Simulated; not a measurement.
# LiGa with a Ga vacancy: unfolded bands

How much of the parent's band structure survives the defect in LiGa with a Ga vacancy?

Method: DFT, PBEsol, plane-wave PAW, default files, scalar-relativistic.

Report form: the programs' logs are mostly left out.

## Step 1: The host crystal

It takes space group Fd-3m (No. 227, cubic). The conventional cell has a = 6.169 Å, b = 6.169 Å, c = 6.169 Å, α = 90.00°, β = 90.00°, γ = 90.00°. Nearest to Ga lie 4 Li at 2.67 Å and 4 Ga at 2.67 Å. Nearest to Li lie 4 Li at 2.67 Å and 4 Ga at 2.67 Å. Farther neighbours are not listed.

## Step 2: The host crystal

The perfect host is the reference for the supercell.

Contents of input.yaml:

```yaml
crystal:
  lattice:
    - [0.0, 3.0845, 3.0845]
    - [3.0845, 0.0, 3.0845]
    - [3.0845, 3.0845, 0.0]
  atoms:
    - { symbol: Ga, position: [0.75, 0.75, 0.75] }
    - { symbol: Ga, position: [0.5, 0.5, 0.5] }
    - { symbol: Li, position: [0.25, 0.25, 0.25] }
    - { symbol: Li, position: [0.0, 0.0, 0.0] }
kpoints:
  mp_grid: { grid: [6, 6, 6] }
scf:
  occupations: { method: fermi_dirac, width: 0.05 }
  n_extra_bands: 4
hamiltonian:
  xc: pbesol
  pseudopotentials: { kind: paw }
output:
  forces: true
  stress: true
```

Started as:

```bash
$ dft run input.yaml --threads 2 --pin off --max-ram 6144MiB --backend cpu --events-out ev --progress --plain --runs-dir out
```

The job ended after 0.77 s (2 threads of Arm Neoverse V1, shared host; peak memory 0.31 GiB; 1.3 s of CPU time).

This step gave:

- free energy: -7893.7082 eV
- energy at zero smearing: -7893.7053 eV
- smearing term TS: 0.005680 eV
- Fermi energy: 8.312 eV
- symmetry operations: 48
- pressure: -0.7804 GPa

The run ends at a pressure of -0.78 GPa.

## Step 3: Relaxing the atoms

System of this step: Li8Ga7. The cell holds 15 atoms: 7 Ga and 8 Li. Cell: a = 6.169 Å, b = 6.169 Å, c = 6.169 Å, α = 90.0°, β = 90.0°, γ = 90.0°. It derives from LiGa. How the cell was made: vacancy; removed: Ga. Nearest the centre at fractional (0.750, 0.750, 0.750): Ga4 at 2.67 Å, Li13 at 2.67 Å, Li15 at 2.67 Å, Li14 at 2.67 Å, Ga6 at 2.67 Å, Ga7 at 2.67 Å, Ga5 at 2.67 Å, Li12 at 2.67 Å.

Atoms near a foreign or missing neighbour move off the ideal sites, so they are relaxed first.

Contents of input.yaml:

```yaml
crystal:
  lattice:
    - [6.169, 0.0, 0.0]
    - [0.0, 6.169, 0.0]
    - [0.0, 0.0, 6.169]
  atoms:
    - { symbol: Ga, position: [0.25, 0.25, 0.75] }
    - { symbol: Ga, position: [0.25, 0.75, 0.25] }
    - { symbol: Ga, position: [0.75, 0.25, 0.25] }
    - { symbol: Ga, position: [0.5, 0.5, 0.5] }
    - { symbol: Ga, position: [0.0, 0.0, 0.5] }
    - { symbol: Ga, position: [0.0, 0.5, 0.0] }
    - { symbol: Ga, position: [0.5, 0.0, 0.0] }
    - { symbol: Li, position: [0.25, 0.25, 0.25] }
    - { symbol: Li, position: [0.75, 0.75, 0.25] }
    - { symbol: Li, position: [0.75, 0.25, 0.75] }
    - { symbol: Li, position: [0.25, 0.75, 0.75] }
    - { symbol: Li, position: [0.0, 0.0, 0.0] }
    - { symbol: Li, position: [0.5, 0.5, 0.0] }
    - { symbol: Li, position: [0.5, 0.0, 0.5] }
    - { symbol: Li, position: [0.0, 0.5, 0.5] }
kpoints:
  mp_grid: { grid: [6, 6, 6] }
scf:
  occupations: { method: fermi_dirac, width: 0.05 }
  n_extra_bands: 17
hamiltonian:
  xc: pbesol
  pseudopotentials: { kind: paw }
output:
  forces: true
relax:
  f_tol: 0.04
  max_steps: 40
```

Elapsed: 44 s, on 2 threads; peak memory 0.64 GiB; 88 s of CPU time.

This run has no spin polarisation although its electron count is odd.

The steps of the relaxation:

| step | energy less that of the first step (eV) | largest force component (eV/Å) |
| --- | --- | --- |
| 1 | 0.0000 | 0.1656 |
| 2 | -0.1337 | 0.0822 |
| 3 | -0.1450 | 0.0104 |

The run keeps the 24 symmetry operations that it works with, so distortions that break them were not tested.

The atoms that moved most (Å):

| atom | dx | dy | dz | length |
| --- | --- | --- | --- | --- |
| Li12 | -0.121 | -0.121 | -0.121 | 0.210 |
| Li14 | 0.121 | -0.121 | 0.121 | 0.210 |
| Li15 | -0.121 | 0.121 | 0.121 | 0.210 |
| Li13 | 0.121 | 0.121 | -0.121 | 0.210 |
| Ga6 | -0.027 | 0.027 | -0.027 | 0.046 |
| Ga5 | -0.027 | -0.027 | 0.027 | 0.046 |
| Ga7 | 0.027 | -0.027 | -0.027 | 0.046 |
| Ga4 | 0.027 | 0.027 | 0.027 | 0.046 |

Numbers from this step:

```
free energy             : -27830.7945 eV
energy at zero smearing : -27830.7861 eV
smearing term TS        : 0.01677 eV
Fermi energy            : 6.660 eV
symmetry operations     : 24
```

The relaxation ends 9.7 meV an atom lower, with a largest force component of 0.010 eV/Å.

## Step 4: Unfolding onto the small cell

The supercell folds the bands of 4 small cells together. Projecting each state on the small cell's wave vectors undoes that and gives the initial-state part of what angle-resolved photoemission maps, without matrix elements.

Contents of input.yaml:

```yaml
crystal:
  lattice:
    - [6.169, 0.0, 0.0]
    - [0.0, 6.169, 0.0]
    - [0.0, 0.0, 6.169]
  atoms:
    - { symbol: Ga, position: [0.25, 0.25, 0.75] }
    - { symbol: Ga, position: [0.25, 0.75, 0.25] }
    - { symbol: Ga, position: [0.75, 0.25, 0.25] }
    - { symbol: Ga, position: [0.5042977507, 0.5042977507, 0.5042977507] }
    - { symbol: Ga, position: [-0.0042977507, -0.0042977507, 0.5042977507] }
    - { symbol: Ga, position: [-0.0042977507, 0.5042977507, -0.0042977507] }
    - { symbol: Ga, position: [0.5042977507, -0.0042977507, -0.0042977507] }
    - { symbol: Li, position: [0.25, 0.25, 0.25] }
    - { symbol: Li, position: [0.75, 0.75, 0.25] }
    - { symbol: Li, position: [0.75, 0.25, 0.75] }
    - { symbol: Li, position: [0.25, 0.75, 0.75] }
    - { symbol: Li, position: [-0.0196495814, -0.0196495814, -0.0196495814] }
    - { symbol: Li, position: [0.5196495814, 0.5196495814, -0.0196495814] }
    - { symbol: Li, position: [0.5196495814, -0.0196495814, 0.5196495814] }
    - { symbol: Li, position: [-0.0196495814, 0.5196495814, 0.5196495814] }
kpoints:
  mp_grid: { grid: [6, 6, 6] }
scf:
  occupations: { method: fermi_dirac, width: 0.05 }
  n_extra_bands: 17
hamiltonian:
  xc: pbesol
  pseudopotentials: { kind: paw }
output:
  forces: true
  stress: true
  dos:
    projected: true
    de: 0.05
    e_range: [-30, 12]
    method: { smearing: { sigma: 0.1, scheme: gaussian } }
  eigenstates:
    kpoints:
      - [0.0, 0.0, 0.0]
      - [0.0, 0.1, 0.0]
      - [0.0, 0.2, 0.0]
      - [0.0, 0.3, 0.0]
      - [0.0, 0.4, 0.0]
      - [0.0, 0.5, 0.0]
      # [... 32 more points ...]
      - [0.25, 0.0, 0.0]
      - [0.125, 0.0, 0.0]
    e_range: [-9.0, 4.0]
    unfold: { supercell_matrix: [[-1, 1, 1], [1, -1, 1], [1, 1, -1]] }
  write_density: true
  write_potential: true
  elf: true
  volumetric_format: npy
```

Wall time 70 s (2 threads); peak memory 0.84 GiB.

This step gave:

```
pressure                                       : -1.436 GPa
zero of energy                                 : Fermi level
share of occupied states in no projected shell : 0.0053 of the occupied states in the window
DOS at the Fermi level                         : 1.762 states/eV/cell
```

A(k,E), total over k along the path and E. Zero: Fermi level.

Ten even steps from '_' (0.00 eV⁻¹) to '@' (2.78 eV⁻¹), each cell a mean:
```
++==::..__________..::____::====##++%%==++::----::--==::____
%%==::--..______..::____....::::==%%::--++++..::::--::==..__
##==::::::..____::______..::--++++##==..__--++++--::__..--__
@@==::--==--..::::....::::..--==##@@##==::--==--..______--::
==**....::==****==--::::..--::..++==++##**++++--________::**
__++++____........______....__::--....::==--::::..________..
____**++..______________..__..--..__::____--++::....________
____..==..__________..::::....::______........--::__________
____..==++--::::..----::__..--..______::..____..--..____..::
______..--====----........--::__________________::--....----
______....::--==--::....::::..________....______..----::====
____....::--::::----::::::....__________....____..::==**==::
____________....__..::..__....____________......____..____..
________________________....____________..__________________
________..____________..::________________..______......____
__________::________..::__________________..----::..________
____________::__..::::________________________..__....__..__
____________::**++----..__________________________..==******
____________::::::........__________________........::....::
__________::..____......________________________....________
________::::__________..::________________..::--::__________
______....______________..--..__________::--..______________
```
Columns: k along the path (Å⁻¹) from 0 to 4.57 (not evenly spaced); rows upwards: E (eV) from -8.7 to 3.25.

Peaks of A(k,E) at the labelled points: for each region the eleven nearest the zero at most, each over 6 % of that point's highest, less those above the energy where the solved bands run out; weight and spread sum the levels within three half widths or 0.3 eV, so near peaks share levels. Peaks of the spectral function, the first 40 of 50 rows:

| point | weight on | E (eV) | A (1/eV) | weight near the peak | rms spread of levels (eV) |
| --- | --- | --- | --- | --- | --- |
| Γ | total | 0.88 | 1.337 | 0.901 | 0.176 |
| Γ | total | 1.66 | 6.463 | 3.39 | 0.151 |
| Γ | total | 2.64 | 5.362 | 2.452 | 0 |
| X | total | -6.36 | 2.615 | 1.66 | 0.104 |
| X | total | -3.32 | 0.724 | 0.287 | 0 |
| X | total | -2.6 | 2.208 | 1 | 0 |
| X | total | -1.68 | 2.11 | 0.958 | 0 |
| X | total | 0.82 | 2.8 | 1.7 | 0.139 |
| X | total | 2.64 | 0.42 | 0.183 | 0 |
| U | total | -6.4 | 1.721 | 0.78 | 0 |
| U | total | -5.56 | 1.408 | 0.63 | 0 |
| U | total | -3.36 | 1.415 | 0.953 | 0.186 |
| U | total | -3 | 1.006 | 1.093 | 0.272 |
| U | total | -2.6 | 0.561 | 0.712 | 0.314 |
| U | total | -2.28 | 0.636 | 0.359 | 0.159 |
| U | total | -1.42 | 1.63 | 0.76 | 0.035 |
| U | total | -0.4 | 0.18 | 0.046 | 0 |
| U | total | 1.02 | 1.714 | 0.811 | 0.056 |
| U | total | 1.88 | 0.243 | 0.095 | 0.127 |
| U | total | 3.04 | 1.233 | 0.562 | 0.01 |
| K | total | -6.4 | 1.721 | 0.78 | 0 |
| K | total | -5.56 | 1.408 | 0.63 | 0 |
| K | total | -3.36 | 1.415 | 0.953 | 0.186 |
| K | total | -3 | 1.006 | 1.093 | 0.272 |
| K | total | -2.6 | 0.561 | 0.712 | 0.314 |
| K | total | -2.28 | 0.636 | 0.359 | 0.159 |
| K | total | -1.42 | 1.63 | 0.76 | 0.035 |
| K | total | -0.4 | 0.18 | 0.046 | 0 |
| K | total | 1.02 | 1.714 | 0.811 | 0.056 |
| K | total | 1.88 | 0.243 | 0.095 | 0.127 |
| K | total | 3.04 | 1.233 | 0.562 | 0.01 |
| L | total | -8.06 | 1.606 | 0.75 | 0 |
| L | total | -6.74 | 0.575 | 0.25 | 0 |
| L | total | -5.36 | 1.609 | 0.75 | 0 |
| L | total | -3.6 | 0.557 | 0.25 | 0 |
| L | total | -0.36 | 1.959 | 1.25 | 0.121 |
| L | total | 0.68 | 1.89 | 1.5 | 0.22 |
| L | total | 1.1 | 1.948 | 1.5 | 0.22 |
| L | total | 1.72 | 2.732 | 1.25 | 0.026 |
| L | total | 2.88 | 1.686 | 0.75 | 0 |

The DOS has structure finer than the step of the table below, so its rows give means over 1 eV, whole bins alone (the curve runs from -16.8 to 4.83 eV). Peaks (eV: height): total -14.7: 177; Ga 4p -2.7: 5.58, -2.1: 5.38, -1.6: 6.67, 1.6: 4.43; Ga 4s -8.0: 3.20, -6.6: 2.55, -4.8: 2.56, 1.6: 2.47; Li 2s 1.6: 1.29, 2.7: 1.14, 3.5: 1.09, 4.7: 1.56; Li 2p* 3.2: 2.12, 3.5: 2.29, 4.0: 2.27, 4.6: 3.31.

* holds the states left over by the projection beside any projected weight of its own. The DOS by E, zero at the Fermi level; means over each step; values in states/eV/cell:

| E (eV) | total | Ga 4p | Ga 4s | Li 2s | Li 2p* | Ga 3d |
| --- | --- | --- | --- | --- | --- | --- |
| -16 | 0 | 0 | 0 | 0 | 0 | 0 |
| -15 | 67.9 | 0.0910 | 0.0554 | 0.0308 | 0 | 67.7 |
| -14 | 2.12 | 0.00278 | 6.6e-4 | 3.2e-4 | 0 | 2.12 |
| -13 | 0 | 0 | 0 | 0 | 0 | 0 |
| -12 | 0 | 0 | 0 | 0 | 0 | 0 |
| -11 | 0 | 0 | 0 | 0 | 0 | 0 |
| -10 | 0.0104 | 3.5e-4 | 0.00513 | 0.00487 | 1.8e-5 | 0 |
| -9 | 1.63 | 0.187 | 0.894 | 0.541 | 0.00351 | 0.00388 |
| -8 | 3.12 | 0.708 | 1.94 | 0.447 | 0.00887 | 0.0148 |
| -7 | 2.37 | 0.755 | 1.40 | 0.190 | 0.00845 | 0.0106 |
| -6 | 1.67 | 0.607 | 0.990 | 0.0616 | 0.00686 | 0.00736 |
| -5 | 3.30 | 1.57 | 1.48 | 0.226 | 0.0119 | 0.0106 |
| -4 | 0.989 | 0.562 | 0.357 | 0.0618 | 0.00526 | 0.00314 |
| -3 | 4.62 | 3.50 | 0.571 | 0.478 | 0.0597 | 0.0109 |
| -2 | 5.37 | 4.39 | 0.450 | 0.366 | 0.147 | 0.0152 |
| -1 | 4.41 | 3.75 | 0.267 | 0.199 | 0.186 | 0.0130 |
| 0 | 3.13 | 2.42 | 0.299 | 0.176 | 0.218 | 0.00890 |
| 1 | 3.90 | 2.00 | 0.936 | 0.575 | 0.371 | 0.0145 |
| 2 | 6.03 | 2.80 | 1.29 | 0.803 | 1.11 | 0.0184 |
| 3 | 6.14 | 3.04 | 0.697 | 0.810 | 1.58 | 0.0149 |
| 4 | 4.99 | 2.02 | 0.347 | 0.807 | 1.80 | 0.00832 |

Sums over each group's atoms; a table of it gives point samples, which can step over narrow peaks. DOS of the group against E, zero at the Fermi level; 7 of 9 lines; values in states/eV:

| E (eV) | Ga4: Ga 4p | Ga1: Ga 4p | Ga4: Ga 4s | Ga1: Ga 4s | Li12: Li 2s | Li9: Li 2s | Li8: Li 2s |
| --- | --- | --- | --- | --- | --- | --- | --- |
| -10 | 0 | 0 | 0 | 0 | 0 | 0 | 0 |
| -8 | 0.595 | 0.389 | 1.29 | 1.39 | 0.284 | 0.299 | 0.0202 |
| -6 | 0.0549 | 0.0875 | 0.154 | 0.0690 | 0.00763 | 0.00373 | 0.00137 |
| -4 | 0.332 | 0.282 | 0.193 | 0.174 | 0.0365 | 0.0190 | 0.0156 |
| -2 | 2.17 | 1.49 | 0.374 | 0.136 | 0.138 | 0.142 | 0.0840 |
| 0 | 1.61 | 0.446 | 0.181 | 0.0729 | 0.0616 | 0.0531 | 0.0183 |
| 2 | 1.31 | 0.602 | 0.215 | 0.585 | 0.245 | 0.220 | 0.0739 |
| 4 | 1.29 | 1.06 | 0.181 | 0.142 | 0.452 | 0.237 | 0.162 |

Simulated valence spectra by photon energy, shown to 13 eV, since a deeper line would dwarf them at some energies; the 100 % can be that line's tail at the edge; this run's widths, added to any smearing of the DOS itself: Gaussian 0.45 eV, Lorentzian 0.2 eV plus 0.03 an eV of depth. Table of intensity by binding energy, zero at the Fermi level; values in % of the maximum within 13 eV:

| binding energy (eV) | 21.2 eV | 60 eV | 1486.7 eV | 5414.7 eV | 9251.7 eV |
| --- | --- | --- | --- | --- | --- |
| -1 | 2.32 | 1.49 | 2.21 | 2.37 | 1.81 |
| 0 | 27.8 | 3.38 | 11.5 | 20.2 | 16.7 |
| 1 | 84.8 | 6.88 | 30.0 | 52.0 | 41.5 |
| 2 | 92.4 | 8.16 | 34.1 | 62.5 | 51.7 |
| 3 | 79.1 | 8.18 | 31.1 | 59.9 | 51.4 |
| 4 | 20.4 | 5.27 | 15.4 | 33.1 | 31.0 |
| 5 | 34.9 | 9.04 | 32.0 | 79.9 | 77.8 |
| 6 | 15.9 | 7.81 | 22.3 | 54.0 | 53.1 |
| 7 | 19.8 | 10.4 | 29.5 | 73.3 | 72.7 |
| 8 | 26.3 | 14.3 | 39.2 | 99.6 | 99.6 |
| 9 | 17.9 | 13.9 | 25.0 | 50.8 | 49.6 |
| 10 | 2.70 | 15.0 | 16.6 | 12.4 | 9.22 |
| 11 | 0.935 | 23.2 | 23.8 | 11.2 | 5.93 |
| 12 | - | 42.9 | 43.2 | 17.7 | 7.82 |

Maxima picked by a test of local sharpness, so broad peaks and shoulders can be missing; peaks within 0.45 eV of a curve's cut are left out. Valence peaks, by row:

| photon energy (eV) | binding energy (eV) | height (% of the maximum within 13 eV) | main shell | its share (%) |
| --- | --- | --- | --- | --- |
| 21.2 | 8.05 | 26.55 | Ga 4p | 51.68 |
| 21.2 | 6.6 | 24.74 | Ga 4p | 73.44 |
| 21.2 | 4.95 | 35.03 | Ga 4p | 82.19 |
| 21.2 | 2.5 | 94.92 | Ga 4p | 86.36 |
| 21.2 | 1.55 | 100 | Ga 4p | 91.6 |
| 60 | 14.75 | 2343 | Ga 3d | 99.99 |
| 60 | 8.15 | 14.47 | Ga 3d | 55.53 |
| 60 | 6.6 | 10.89 | Ga 3d | 49.71 |
| 60 | 5.15 | 9.106 | Ga 3d | 43.45 |
| 1487 | 14.75 | 2338 | Ga 3d | 99.95 |
| 1487 | 8 | 39.3 | Ga 4s | 69.53 |
| 1487 | 6.55 | 34.46 | Ga 4s | 68.64 |
| 1487 | 5 | 32.06 | Ga 4s | 61.51 |
| 1487 | 2.55 | 35.36 | Ga 4p | 68.17 |
| 1487 | 1.6 | 35.09 | Ga 4p | 76.71 |
| 5415 | 14.75 | 896.1 | Ga 3d | 99.63 |
| 5415 | 8 | 100 | Ga 4s | 90.54 |
| 5415 | 6.55 | 88.87 | Ga 4s | 88.19 |
| 5415 | 5 | 79.99 | Ga 4s | 81.7 |
| 5415 | 2.6 | 66.33 | Ga 4p | 56.16 |
| 9252 | 14.75 | 353.6 | Ga 3d | 99.1 |
| 9252 | 8 | 100 | Ga 4s | 94.27 |
| 9252 | 6.55 | 88.35 | Ga 4s | 92.37 |
| 9252 | 5 | 77.88 | Ga 4s | 87.37 |
| 9252 | 2.6 | 55.75 | Ga 4s | 52.13 |

Shapes are the site's partial DOS without matrix elements, which overweights lines from ligand s bands. Table of intensity by emission energy less the core level's binding energy, zero at the Fermi level; read off at these points; values in % of the unpolarised maximum:

| emission energy less the core level's binding energy (eV) | Ga K-beta valence | Ga L3-N1 |
| --- | --- | --- |
| -16.50 | 1.38 | 1.20 |
| -16.00 | 1.63 | 1.52 |
| -15.50 | 1.96 | 2.16 |
| -15.00 | 2.29 | 3.09 |
| -14.50 | 2.43 | 3.17 |
| -14.00 | 2.40 | 2.64 |
| -13.50 | 2.39 | 2.53 |
| -13.00 | 2.51 | 2.76 |
| -12.50 | 2.74 | 3.24 |
| -12.00 | 3.09 | 3.98 |
| -11.50 | 3.58 | 5.12 |
| -11.00 | 4.28 | 6.96 |
| -10.50 | 5.28 | 10.3 |
| -10.00 | 6.80 | 17.3 |
| -9.50 | 9.09 | 33.2 |
| -9.00 | 12.3 | 58.2 |
| -8.50 | 16.1 | 83.4 |
| -8.00 | 19.8 | 99.6 |
| -7.50 | 22.8 | 93.5 |
| -7.00 | 25.5 | 88.7 |
| -6.50 | 28.3 | 88.2 |
| -6.00 | 31.4 | 74.0 |
| -5.50 | 36.0 | 74.5 |
| -5.00 | 40.8 | 76.1 |
| -4.50 | 44.9 | 60.5 |
| -4.00 | 51.8 | 42.3 |
| -3.50 | 64.9 | 37.9 |
| -3.00 | 81.2 | 37.9 |
| -2.50 | 93.9 | 35.9 |
| -2.00 | 99.6 | 31.3 |
| -1.88 | 100.0 | 29.9 |
| -1.50 | 97.9 | 25.4 |
| -1.00 | 87.3 | 21.3 |
| -0.50 | 69.5 | 17.7 |
| 0.00 | 49.5 | 11.9 |
| 0.50 | 32.5 | 6.05 |
| 1.00 | 21.5 | 3.65 |

The broadened DOS, unweighted empty DOS by E, zero at the Fermi level; read off at these points:

E (eV), broadened DOS, unweighted empty DOS (states/eV/cell) and a bar:
```
    -0.93       0.00 
    -0.72       0.00 
    -0.42       0.06 
    -0.23       0.41 ##
    -0.03       1.42 #######
     0.07       2.08 ##########
     0.28       2.99 ##############
     0.57       2.96 ##############
     0.78       2.99 ##############
     1.07       4.25 ####################
     1.27       5.26 ########################
     1.57       6.52 ##############################
     1.77       6.03 ############################
     2.08       5.17 ########################
     2.27       5.76 ##########################
     2.58       6.20 #############################
     2.77       6.22 #############################
     3.08       6.29 #############################
     3.27       6.07 ############################
     3.58       5.28 ########################
     3.77       4.93 #######################
     4.08       4.91 #######################
     4.28       5.27 ########################
```

ELF in the ac plane at fractional y = 0.750, through the centre, with atoms of Ga and Li within 0.45 Å of it. It is the smooth field of the valence electrons, not physical close to the nuclei.

Values in units of 1e-1, 9 rows by 16 columns, each cell a mean:
```
5.4 4.9 3.4 2.1 1.9 2.6 4.2 5.3 5.4 5.0 3.9 2.9 2.6 3.3 4.5 5.2
4.1 2.6 0.8 4.4 5.7 2.2 1.3 3.6 4.0 3.1 2.0 1.2 1.1 1.5 2.6 3.6
3.8 2.1 0.9 6.1 7.6 3.1 1.0 3.2 3.7 2.8 1.8 1.1 0.9 1.3 2.3 3.3
5.3 4.6 2.7 1.4 1.2 1.9 3.7 5.1 5.2 4.7 3.6 2.5 2.2 2.9 4.1 5.0
5.5 5.3 4.7 4.1 4.0 4.4 5.0 5.4 5.5 5.4 4.6 3.5 3.2 4.0 5.1 5.5
4.9 4.5 3.3 2.5 2.2 2.9 3.9 4.9 4.7 3.7 1.8 1.3 1.7 1.2 2.7 4.4
4.3 3.3 2.1 0.7 0.8 1.2 2.8 4.0 3.9 1.7 1.1 7.7 9.3 4.3 0.5 2.9
4.8 4.2 3.0 2.0 1.7 2.4 3.5 4.6 4.5 3.2 1.2 2.1 3.1 1.2 2.0 4.0
5.4 5.3 4.7 4.0 3.9 4.3 5.0 5.4 5.5 5.3 4.4 3.1 2.8 3.7 4.9 5.4
```
Columns run along a (6.2 Å), rows up along c (6.2 Å). Atoms in or near the plane, at fractional coordinates: Ga at (0.25, 0.25), Li at (0.75, 0.25), Li at (0.25, 0.75).

(Continued in part 2 of 2.)

[Logs are printed without paths, hosts, clocks, repeated set-up lines and the standing remarks that a program may print on its own settings, such as how far it seeks lower states.]

[Hosts, paths, dates, database ids (printed as entryN), source tags and the programs' standing remarks are cut or masked in the printed files.]

[Maps of the electrostatic potential energy from the program leave out the sawtooth potential of an applied field or a dipole correction, so their vacuum need not be flat; work functions include it.]
